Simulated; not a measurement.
**How SrCu2As2 (I4/mmm) expands on warming**

Wanted: α(T), C_P(T) and B(T) of SrCu2As2 in the quasi-harmonic approximation. The starting cell is a computed one from a database.

Experimental results on record:
- heat capacity C_P per formula unit 123.5 J/mol/K near room temperature (given in “Crystal Growth and Physical Properties of SrCu2As2, SrCu2Sb2 and BaCu2Sb2”, 2011, arxiv:1112.2722)

Method: DFT LDA, scalar-relativistic, plane waves, PAW; PAW set soft_1.

### 1. The structure

It takes space group I4/mmm (No. 139, tetragonal). The conventional cell has a = 4.186 Å, b = 4.186 Å, c = 10.822 Å, α = 90.00°, β = 90.00°, γ = 90.00°. Nearest to Sr lie 8 As at 3.28 Å and 8 Cu at 3.42 Å. Nearest to Cu lie 4 As at 2.46 Å and 4 Cu at 2.96 Å and 4 Sr at 3.42 Å. As has 4 Cu at 2.46 Å and 1 As at 2.81 Å and 4 Sr at 3.28 Å nearest. Farther neighbours are not listed.

### 2. Probe on a coarse mesh

Before spending time, one coarse run tells the gap and the pressure of the starting cell.

input.yaml reads:

```yaml
crystal:
  lattice:
    - [-2.0927710512, 2.0927710512, 5.4109301917]
    - [2.0927710512, -2.0927710512, 5.4109301917]
    - [2.0927710512, 2.0927710512, -5.4109301917]
  atoms:
    - { symbol: Sr, position: [0.0, 0.0, 0.0] }
    - { symbol: Cu, position: [0.25, 0.75, 0.5] }
    - { symbol: Cu, position: [0.75, 0.25, 0.5] }
    - { symbol: As, position: [0.62973143, 0.62973143, 0.0] }
    - { symbol: As, position: [0.37026857, 0.37026857, 0.0] }
kpoints:
  mp_grid: { grid: [6, 6, 6] }
hamiltonian:
  xc: lda
  pseudopotentials: { kind: paw, paw: { folder: soft_1 }, xc_functional: pbe }
scf:
  occupations: { method: gaussian, width: 0.1 }
  lower_state_search: "off"
output:
  forces: true
  stress: true
  eigenvalues: true
```

Started as:

```
$ dft run input.yaml --threads 4 --pin off --max-ram 16384MiB --backend cpu --events-out ev --progress --plain --runs-dir out
```

Numbers of over 12 decimals in the logs are rounded to 6 here.

The log of the run:

```text
basis.fft_grid_basis auto: the FFT boxes are laid along the combinations [[1, 0, 1], [0, 1, 1], [0, 0, 1]] of the cell's own vectors, 4.186, 4.186 and 6.167 Å long. The dense box has 30×30×45 points. Along the cell's own vectors, as sized, it would have 45×45×45, 2.25 times as many. Of the 16 symmetry operations that the crystal satisfies within crystal.symmetry.tolerance (time reversal apart; of a slab, those that k [...]
Engine: dft, aarch64-unknown-linux-gnu
Pseudopotentials: kind: paw
Pseudopotential: Sr, paw, valence charge 10, recommended cutoff 420 eV (normal), soft_1/Sr.paw
Pseudopotential: Cu, paw, valence charge 19, recommended cutoff 420 eV (normal), soft_1/Cu.paw
Pseudopotential: As, paw, valence charge 15, recommended cutoff 420 eV (normal), soft_1/As.paw
Functional definition: SPW92
  exchange = slater_x
  correlation = pw_c
Crystal: 5 atoms, lattice volume = 94.793 Å³
Basis set: ecut = 420 eV, 1831 PW (Γ), FFT grids on a1+a3, a2+a3, a3
Bands: 47, of which v1, the nominal top of the filled ones, is band 39 counted from 1 (38 counted from 0)
Symmetry: 16 space group operations
Space group: I4/mmm (ITA 139), of the structure as read, at distance tolerance 4.6e-5 Å
k-points: 30 of 216
Non-local potential: Sr, projectors of the file, l = 0: 3, l = 1: 2, l = 2: 2
Non-local potential: Cu, projectors of the file, l = 0: 3, l = 1: 2, l = 2: 3, l = 3: 1
Non-local potential: As, projectors of the file, l = 0: 2, l = 1: 2, l = 2: 3, l = 3: 1
PAW form: soft (Blöchl's): semilocal exchange-correlation on the pseudo side does not see the compensation charge
PAW frozen core: Sr, regenerated for the run's functional, and the local potential with it (the file was generated under x = pbe(κ = 0.804, μ = 0.219515), c = pbe(β = 0.066725))
PAW frozen core: Cu, regenerated for the run's functional, and the local potential with it (the file was generated under x = pbe(κ = 0.804, μ = 0.219515), c = pbe(β = 0.066725))
PAW frozen core: As, regenerated for the run's functional, and the local potential with it (the file was generated under x = pbe(κ = 0.804, μ = 0.219515), c = pbe(β = 0.066725))
PAW one-centre angular grid: Sr, 110 points (default); XC on 64 Gauss nodes
PAW one-centre angular grid: Cu, 590 points (default); XC on 64 Gauss nodes
PAW one-centre angular grid: As, 590 points (default); XC on 64 Gauss nodes
Initial density: superposition of atomic densities (chi_scale 0.1, normalization cell, long waves kept (reshape's long-wave potential 0.00 eV rms))
Initial wavefunctions: pseudopotential atomic-orbital guess
Functional: x = slater, c = lda
SCF iter   1: F=—  HF=-26111.062419 eV  |F-HF|=—  |Δ(HF+E_count)|=         —  Δρ=2.50e-1  dr2=5.14e1  ethr=3.10e-3  ⟨swp⟩=8.1  Hψ=6488  notcnv=0
preconditioner: auto → Kerker (q_TF=auto, 2.641 Å⁻¹)  [metal: Δε(μ)=0.039 eV  Ē_g=8.590 eV  σ=0.100 eV  W_gap=0.21  n_scr=32 (ndim 8)  ℏωp=24.1 eV  f_vac=0.000  D(μ)=3.49/eV (n_scr^D=32)]
SCF iter   2: F=—  HF=-26107.318584 eV  |F-HF|=—  |Δ(HF+E_count)|=    3.74e0  Δρ=9.32e-2  dr2=9.77e0  ethr=3.10e-3  ⟨swp⟩=3.0  Hψ=3052  notcnv=0  defer=56
SCF iter   3: F=—  HF=-26106.188570 eV  |F-HF|=—  |Δ(HF+E_count)|=    1.13e0  Δρ=4.56e-2  dr2=2.64e0  ethr=3.10e-3  ⟨swp⟩=2.9  Hψ=1898  notcnv=0  defer=62
SCF iter   4: F=—  HF=-26105.882212 eV  |F-HF|=—  |Δ(HF+E_count)|=   3.06e-1  Δρ=1.46e-2  dr2=4.09e-1  ethr=3.10e-3  ⟨swp⟩=2.4  Hψ=1626  notcnv=0  defer=62
SCF iter   5: F=—  HF=-26105.819570 eV  |F-HF|=—  |Δ(HF+E_count)|=   6.26e-2  Δρ=1.81e-3  dr2=6.48e-3  ethr=5.25e-4  ⟨swp⟩=2.6  Hψ=2109  notcnv=0  defer=68
SCF iter   6: F=—  HF=-26105.816786 eV  |F-HF|=—  |Δ(HF+E_count)|=   2.78e-3  Δρ=1.20e-3  dr2=2.11e-3  ethr=8.30e-6  ⟨swp⟩=2.0  Hψ=2300  notcnv=0  defer=68
SCF iter   7: F=—  HF=-26105.816717 eV  |F-HF|=—  |Δ(HF+E_count)|=   6.89e-5  Δρ=5.49e-4  dr2=4.93e-4  ethr=2.70e-6  ⟨swp⟩=2.0  Hψ=2270  notcnv=0  defer=68
SCF iter   8: F=—  HF=-26105.816666 eV  |F-HF|=—  |Δ(HF+E_count)|=   5.05e-5  Δρ=1.14e-4  dr2=1.84e-5  ethr=6.33e-7  ⟨swp⟩=2.1  Hψ=1817  notcnv=0  defer=68
SCF iter   9: F=—  HF=-26105.816661 eV  |F-HF|=—  |Δ(HF+E_count)|=   5.32e-6  Δρ=4.89e-5  dr2=3.02e-6  ethr=2.35e-8  ⟨swp⟩=2.0  Hψ=2527  notcnv=0  defer=68
SCF iter  10: F=—  HF=-26105.816661 eV  |F-HF|=—  |Δ(HF+E_count)|=   2.68e-7  Δρ=2.23e-5  dr2=5.49e-7  ethr=3.88e-9  ⟨swp⟩=2.0  Hψ=1877  notcnv=0  defer=68
SCF iter  11: F=—  HF=-26105.816661 eV  |F-HF|=—  |Δ(HF+E_count)|=   7.29e-8  Δρ=4.24e-6  dr2=3.25e-8  ethr=1.28e-10  ⟨swp⟩=13.4  Hψ=7432  notcnv=0
SCF iter  12: F=-26105.816661 eV  HF=-26105.816661 eV  |F-HF|=1.44e-8  |Δ(HF+E_count)|=   1.65e-8  Δρ=2.85e-6  dr2=8.33e-9  ethr=4.16e-11  ⟨swp⟩=4.0  Hψ=4829  notcnv=0
SCF 1 converged in 12 iterations: F = -26105.816661 eV  dr2 = 8.33e-9
  greatest PAW one-centre occupation: 1.000 electrons in one spin orbital (limit 2), on the Cu atom at site 2 (counted from 0), in its partial waves of l = 0
SCF converged after 12 iterations
Free energy (F): -26105.816661 eV
Harris-Foulkes:  -26105.816661 eV  (|F-HF|=1.44e-8)
Internal energy: -26105.810891 eV  (E = F + TS)
E sigma→0 (E₀):  -26105.813776 eV
Entropy (-TS):   -0.005770 eV (-1.154 meV/atom)
Fermi energy:    11.678338 eV
--- Per-component energies (eV) ---
  E_band       = -1409.483351
  E_kinetic    = 954.579509
  E_local      = -16592.293048  (includes V_loc(G=0)·N_el)
  E_nonlocal   = 1249.120654
  E_hartree    = 7616.648108
  E_xc         = -452.481164
  E_vxc        = -483.082833  (∫ρ·V_xc dr)
  E_paw        = -9951.110606  (= ΣΔE_a)
  E_vpaw       = -1771.114620  (= ΣTr[D̂ρ^β])
  E_aug_tail   = 0.001705  (compensation charges beyond the density's cutoff)
  E_ewald      = -8935.619963
  E_core_change = 5.343915  (= ΣΔE_core)
  E_smearing   = -0.005770  (= −TS)
  E_closure    = 0.000000  (closes the sum)
  Σ components = -26105.816661   (vs F -26105.816661, Δ=0.00e0)
--- Forces (eV/Å), atoms counted from 1 ---
  atom   1  Sr     0.00000000     0.00000000     0.00000000
  atom   2  Cu    -0.00000000    -0.00000000     0.00000000
  atom   3  Cu     0.00000000    -0.00000000     0.00000000
  atom   4  As     0.00000000     0.00000000     0.23258226
  atom   5  As     0.00000000     0.00000000    -0.23258226
  max |Σ_I F_I| component: 3.25e-18 eV/Å
--- Stress (GPa, compression-positive) ---
       -5.615431       0.000000      -0.000000
        0.000000      -5.615431      -0.000000
       -0.000000       0.000000      -3.818739
  P = ⅓ Tr σ = -5.0165 GPa (-50.165 kbar)
--- Band table (eV; the first three rows and the last of 30) ---
  k-point 0: bands = [... 35 lower, 9.4911, 9.4911, 11.6719, 11.6719, 12.1457, 13.4680, 13.5696, 13.8555, ... 4 higher]
  k-point 1: bands = [... 35 lower, 9.2677, 9.5515, 10.5377, 10.6026, 13.8810, 14.0250, 14.4856, 15.3215, ... 4 higher]
  k-point 2: bands = [... 35 lower, 8.9020, 9.5090, 9.6996, 9.9810, 12.5008, 14.2087, 14.5435, 15.5973, ... 4 higher]
  k-point 29: bands = [... 35 lower, 9.4894, 10.6021, 10.6834, 11.8677, 12.5317, 12.5317, 12.8594, 15.9075, ... 4 higher]
```

The job ended after 4.1 s (4 threads of Arm Neoverse V1, shared host; peak memory 0.47 GiB; 14 s of CPU time).

Numbers from this step:

```
pressure          : -5.017 GPa
volume per atom   : 18.96 Å³/atom
gap on the k-mesh : 0 eV
```

Force by atom:

| atom | x (eV/Å) | y (eV/Å) | z (eV/Å) | size |
| --- | --- | --- | --- | --- |
| Sr1 | 0.000 | 0.000 | 0.000 | 0.000 |
| Cu2 | 0.000 | 0.000 | 0.000 | 0.000 |
| Cu3 | 0.000 | 0.000 | 0.000 | 0.000 |
| As4 | 0.000 | 0.000 | 0.233 | 0.233 |
| As5 | 0.000 | 0.000 | -0.233 | 0.233 |

The start is under -5.0 GPa at this level and looks like a metal on this mesh.

(Continued in part 2 of 3.)

[Logs are printed without paths, hosts, clocks, repeated set-up lines and the standing remarks that a program may print on its own settings, such as how far it seeks lower states.]

[Hosts, paths, dates, database ids (printed as entryN), source tags and the programs' standing remarks are cut or masked in the printed files.]

[A step with changed settings may run another functional than the one named; its input shows which.]
